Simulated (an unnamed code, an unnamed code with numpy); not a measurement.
## AgBr: Seebeck coefficient, 300 K against p-type doping, fitted and tested on a withheld row

The database entry behind the starting cell differs from later determinations by our own check (about 0.6 % short of the room-temperature cell), so it need not match the best structure at ambient conditions.

System: AgBr, 1 Ag and 1 Br in the cell, space group Fm-3m. Cell as run: a = 4.059, b = 4.059, c = 4.059 Å, angles 60.0, 60.0, 60.0°, 2 atoms. From the study “AgBr: band edges, effective masses and transport”.

Method: DFT LDA, scalar-relativistic, plane waves, norm-conserving pseudopotentials (unnamed code). Settings shared by all rows: cutoff 1170.09 eV, Gaussian occupations. Semilocal functionals usually give gaps that are too small, and light masses that are too light along with them. Spin–orbit coupling is left out, which can shift and split bands of the heavier elements. The cell is held at the given size, where this functional leaves a pressure of -4.2 GPa; gaps, masses and elastic constants belong to that cell.

Boltzmann transport in rigid bands with a constant relaxation time, without phonon drag. Mean of the diagonal.

The table, with one value held back:

```
p-type doping (cm⁻³)  Seebeck coefficient, 300 K (μV/K)
            1.000e17                                  ?
            1.000e18                              707.7
            3.000e18                              614.3
            1.000e19                              510.9
            3.000e19                              416.8
            1.000e20                              315.0
            3.000e20                              225.7
            1.000e21                              137.5
```

Choose a law, fit it, and give the withheld Seebeck coefficient, 300 K (p-type doping = 1.000e17 cm⁻³).

**Law.** For a non-degenerate semiconductor the Seebeck coefficient moves by (k/e) ln 10 = 198 μV/K for each decade of carriers, a straight line in log10 n. Only rows with |S| over 200 μV/K (a picked bound, near the onset of degeneracy) and past any maximum of |S| are used. In symbols, S = c0 + c1 log10 n, with Seebeck coefficient, 300 K in μV/K.

**Fit.** Least squares on 6 rows: the means are 19.2385 for log10 n and 465.067 for the value; the sums about the means are Sxx = 4.34129 and Sxy = -847.317. So c1 = Sxy/Sxx = -195.176 and c0 = 465.067 − c1 × 19.2385 = 4219.96.

| p-type doping (cm⁻³) | log10 n | computed | fit | computed − fit |
| --- | --- | --- | --- | --- |
| 1.000e18 | 18 | 707.7 | 706.79 | 0.91 |
| 3.000e18 | 18.477 | 614.3 | 613.69 | 0.61 |
| 1.000e19 | 19 | 510.9 | 511.62 | -0.72 |
| 3.000e19 | 19.477 | 416.8 | 418.52 | -1.72 |
| 1.000e20 | 20 | 315.0 | 316.44 | -1.44 |
| 3.000e20 | 20.477 | 225.7 | 223.34 | 2.36 |

The slope is -195 μV/K a decade, 98 % of the non-degenerate 198.

**Prediction.** At p-type doping = 1.000e17 cm⁻³, log10 n = 17, so the law predicts 901.97 μV/K. The computed value is 785.4 μV/K, 116.57 below the prediction (12.9 % of it). The row lies beyond the fitted rows, so this is an extrapolation. The miss is 81 times the rms residual of the fit, 1.43.

So the prediction fails: the law follows the fitted rows but not this one.

Wall times in the study that this comes from, which may hold more runs than are used here (unnamed code, LDA, AgBr, 2 atoms, cutoff 1170.1 eV), all on 4 threads of Arm Neoverse V1, shared host:

| run | k-mesh | dense mesh | wall time |
| --- | --- | --- | --- |
| SCF | 6×6×6 | – | 0.64 s |
| SCF | 10×10×10 | – | 2.3 s |
| SCF, dense-mesh levels and bands, from a saved state | 10×10×10 | 16×16×16 | 6.6 s |
| SCF and states at listed k-points, from a saved state | 10×10×10 | – | 6.5 s |

[Launcher and loader lines and one remark on files are left out of these logs.]

[Logs are printed without paths, hosts, clocks, repeated set-up lines and the standing remarks that a program may print on its own settings, such as how far it seeks lower states.]

[Hosts, paths, dates, database ids (printed as entryN), source tags and the programs' standing remarks are cut or masked in the printed files.]
